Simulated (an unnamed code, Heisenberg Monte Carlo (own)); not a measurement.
# RbCuF3: checking a spin model with pencil and paper

Given the computed couplings of RbCuF3, work out by hand what they imply, and check the program's own numbers.

Program: the unnamed code. Level of theory: LDA with U = 6 eV on Cu d; plane-wave spin-polarised DFT, collinear, default PAW files, exchange couplings from one run's states. Results are calculated unless marked as measured.

In doubt: couplings from runs with rigid moments are approximate, which bears on exchange couplings and what follows from them; warnings of the run leave room for a lower electronic state (unnamed code), so energies may not be the lowest and differences between runs may mislead.

### Step 1. Set-up

Symmetry: Pm-3m, No. 221, cubic system. Conventional cell: a = 4.070 Å, b = 4.070 Å, c = 4.070 Å, α = 90.00°, β = 90.00°, γ = 90.00°. Rb has 12 F at 2.88 Å nearest. Nearest to Cu lie 6 F at 2.03 Å. F has 2 Cu at 2.03 Å and 4 Rb at 2.88 Å nearest. Nearest to F lie 2 Cu at 2.03 Å and 4 Rb at 2.88 Å. Farther neighbours and most contacts between anions are not listed.

Coordinates:

```cif
data_structure
_symmetry_space_group_name_H-M 'Pm-3m'
_symmetry_Int_Tables_number 221
_cell_length_a 4.0700
_cell_length_b 4.0700
_cell_length_c 4.0700
_cell_angle_alpha 90.000
_cell_angle_beta 90.000
_cell_angle_gamma 90.000
_cell_volume 67.42
loop_
_atom_site_label
_atom_site_type_symbol
_atom_site_symmetry_multiplicity
_atom_site_Wyckoff_symbol
_atom_site_fract_x
_atom_site_fract_y
_atom_site_fract_z
_atom_site_occupancy
Rb1 Rb 1 b 0.50000 0.50000 0.50000 1
Cu1 Cu 1 a 0.00000 0.00000 0.00000 1
F1 F 3 d 0.50000 0.00000 0.00000 1
```

### Step 2. The couplings

File input.yaml:

```yaml
crystal:
  lattice:
    - [4.06999474, 0.0, 0.0]
    - [0.0, 8.13998948, 0.0]
    - [0.0, 4.06999474, 4.06999474]
  atoms:
    - { symbol: Rb, position: [0.5, 0.0, 0.5] }
    - { symbol: Rb, position: [0.5, 0.5, 0.5] }
    - { symbol: Cu, position: [0.0, 0.0, 0.0], spin: 0.8 }
    - { symbol: Cu, position: [0.0, 0.5, 0.0], spin: -0.8 }
    - { symbol: F, position: [0.5, 0.0, 0.0] }
    - { symbol: F, position: [0.5, 0.5, 0.0] }
    - { symbol: F, position: [0.0, 0.75, 0.5] }
    - { symbol: F, position: [0.0, 0.25, 0.5] }
    - { symbol: F, position: [0.0, 0.25, 0.0] }
    - { symbol: F, position: [0.0, 0.75, 0.0] }
magnetization:
  spin_polarized: true
kpoints:
  mp_grid: { grid: [8, 4, 8] }
  band_path:
    path:
      - [0.0, 0.0, 0.0]
      - [0.0, -0.5, 0.0]
      - [0.0, -1.0, -0.5]
      - [0.0, 0.0, 0.0]
      - [-0.5, 0.0, 0.0]
      - [-0.5, -0.5, 0.0]
      - [-0.5, -1.0, -0.5]
    npoints: 11
hamiltonian:
  xc: lda
  hubbard:
    sites: [{ species: Cu, l: d, u_eff: 6.0, starting_ns: occupation_matrices }]
    projectors: ortho-atomic
scf:
  occupations: { method: fermi_dirac, width: 0.05 }
  lower_state_search: "off"
output:
  write_bands: true
  eigenstates:
    nscf_kmesh: { grid: [8, 4, 8] }
    top_band: c98
    exchange_couplings: { magnetic: [{ species: Cu }] }
checkpoint:
  read: ground.run
```

Command:

```sh
> dft run input.yaml --threads 4 --pin off --max-ram 8192MiB --backend cpu --events-out ev --progress --plain --runs-dir out
```

Numbers of over 12 decimals in the logs are rounded to 6 here.

The log of the run:

```text
Warning: crystal.symmetry: narrowed to the stabiliser of the occupation matrices — unitary ops 16 → 8, anti-unitary 16 → 8; lowered by the specified shells (site 2, l: d), (site 3, l: d); largest admitted image defect 4.4e-16, smallest excluded 5.4e-1 — at a splitting's scale: the group the occupation matrices' own texture admits
[...]
k-point 0 ↑: bands = [... 45 lower, 3.5540, 3.5555, 3.5793, 3.6013, 6.5267, 9.4669, 13.3417, 13.4557, ... 7 higher]
  k-point 1 ↑: bands = [... 45 lower, 3.5318, 3.5489, 3.5874, 3.6523, 6.4468, 9.7741, 13.1630, 13.6102, ... 7 higher]
  k-point 2 ↑: bands = [... 45 lower, 3.4731, 3.5729, 3.6029, 3.6559, 6.2539, 10.5841, 12.7876, 13.9999, ... 7 higher]
  k-point 64 ↓: bands = [... 45 lower, 3.6871, 3.7698, 4.5520, 4.7747, 6.5908, 12.7948, 13.4075, 14.2054, ... 7 higher]
Occupation matrices written to <dir>
[key lines of the parts left out:]
SCF converged after 15 iterations
Magnetization: -0.0000 μB (49.0000 up, 49.0000 down)
Free energy (F): -24217.175786 eV
Fermi energy:    5.721561 eV
```

Elapsed: 3.3 min, on 4 threads of Arm Neoverse V1, shared host; peak memory 2.6 GiB; 13 min of CPU time.

No rotation is typed; constrained moments failed or did not fit here, and the run fell back to rigid ones.

This run about the antiferromagnetic state, at rigid moments, gave the couplings below. The convention is E = −Σ J_ij e_i·e_j over ordered pairs of unit vectors, so every pair counts twice and J > 0 favours parallel moments. The Cu atoms that carry the moments see the same couplings, so one of them stands for all; s is +1 for neighbours whose moment is parallel in this state and −1 for opposed ones.

```tsv
distance (Å)	neighbours z	s	J (meV)
4.07	2	+1	-0.423
4.07	2	-1	-0.426
4.07	2	-1	-13.1
5.76	4	+1	0.0193
5.76	4	-1	-0.173
5.76	4	-1	-0.0795
7.05	8	+1	0.0149
8.14	4	+1	0.003
8.14	2	+1	0.341
```

Shells beyond 8.14 Å are left out: from this cut on the running sum stays, over the next shells, within 2.5 % of the sum out to 10.0 Å, so closeness to the program's value is partly built in; the exercise shows the formula.

### Step 3. Mean-field temperature

Replace the neighbours of one spin by their thermal mean, ⟨e_j⟩ = s_j m ẑ. Since each pair enters the energy twice, the spin feels E = −h e_z with h = 2 J₀ m and J₀ = Σ z s J. A classical unit vector in this field has m = L(h/k_BT), and the Langevin function starts as L(x) ≈ x/3. A solution with m ≠ 0 first appears where 2 J₀/(3 k_BT) = 1.

| distance (Å) | z × s × J | term (meV) | running J₀ (meV) | 2 J₀/3k_B (K) |
| --- | --- | --- | --- | --- |
| 4.07 | 2 × (+1) × (-0.423) | -0.846 | -0.846 | -6.55 |
| 4.07 | 2 × (-1) × (-0.426) | 0.852 | 0.00600 | 0.0464 |
| 4.07 | 2 × (-1) × (-13.1) | 26.2 | 26.2 | 203 |
| 5.76 | 4 × (+1) × (0.0193) | 0.0772 | 26.3 | 203 |
| 5.76 | 4 × (-1) × (-0.173) | 0.692 | 27.0 | 209 |
| 5.76 | 4 × (-1) × (-0.0795) | 0.318 | 27.3 | 211 |
| 7.05 | 8 × (+1) × (0.0149) | 0.119 | 27.4 | 212 |
| 8.14 | 4 × (+1) × (0.003) | 0.012 | 27.4 | 212 |
| 8.14 | 2 × (+1) × (0.341) | 0.682 | 28.1 | 217 |

With k_B = 0.08617 meV/K: T = 2 × 28.11 / (3 × 0.08617) = 217 K. The program, summing all shells, gives 218 K.

### Step 4. A check against total energies

The energy of a collinear order is −Σ z s J a spin, with the signs s of that order. Summed by program over every pair out to 10.0 Å, against the free energies of self-consistent runs at a smearing of 0.05 eV (meV a magnetic atom, above «antiferro q=(0,1/2,1/2) +−»; q in fractions of the reciprocal vectors of the smallest cell):

| typed order | from the couplings | self-consistent | largest moment (μB) |
| --- | --- | --- | --- |
| antiferro q=(1/2,1/2,1/2) +− | 0.786 | 0.975 | 0.77 |
| antiferro q=(0,0,1/2) +− | 3.52 | 2.55 | 0.78 |
| ferro + | 56.2 | 57.4 | 0.80 |

### Step 5. What came out

```
J₀ from the table                     : 28.1 meV
mean-field temperature by hand        : 217 K
mean-field temperature of the program : 218 K
```

The table gives J₀ = 28.1 meV and a mean-field temperature of 217 K, 0.48 % from the program's value. Summed by distance, the neighbours at 4.07 Å support the order most, with 26.2 meV. The couplings miss the energies of the other orders by up to 38 %; leaving out the last 1 Å of pairs moves the sums by up to 0.222 meV. Monte Carlo (own code) at these settings puts a heat-capacity peak at 52.7 K, with an order of 0.08 along this pattern at the lowest temperature, so the peak need not be this order's. Fluctuations lower the estimate: 52.9 K by Tyablikov, against 218 K in mean field.

**Limits.** In sibling runs with other settings (the Hubbard U and strain; 8 of 8 at rigid moments) the mean-field temperature, where this order stays the lowest by its couplings, runs from 181 to 273 K; it is not, or not firmly, in 4 (U = 3 eV on Cu d, U = 9 eV on Cu d, U = 4.5 eV on Cu d and U = 7.5 eV on Cu d). This exercise is set only for crystals whose listed pairs give the program's mean-field value within 4 %, so that agreement is no test of the method. Temperatures are for classical spins of fixed length. Couplings at rigid moments can miss size and sign. The cell is a computed entry of a database, at its computed volume; whether it is the phase that this substance takes at low temperature was not checked, so the results belong to this structure alone. The program's own search for lower states was off in the run that this rests on.

[Logs and program files are shortened in this print: banners, set-up blocks, solver, clock and traceback lines can be left out without a mark of their own.]

[Logs are printed without paths, hosts, clocks, repeated set-up lines and the standing remarks that a program may print on its own settings, such as how far it seeks lower states.]

[Hosts, paths, dates, database ids (printed as entryN), source tags and the programs' standing remarks are cut or masked in the printed files.]

[Where a cell is said to come from a database of computed structures, the database is the Materials Project.]
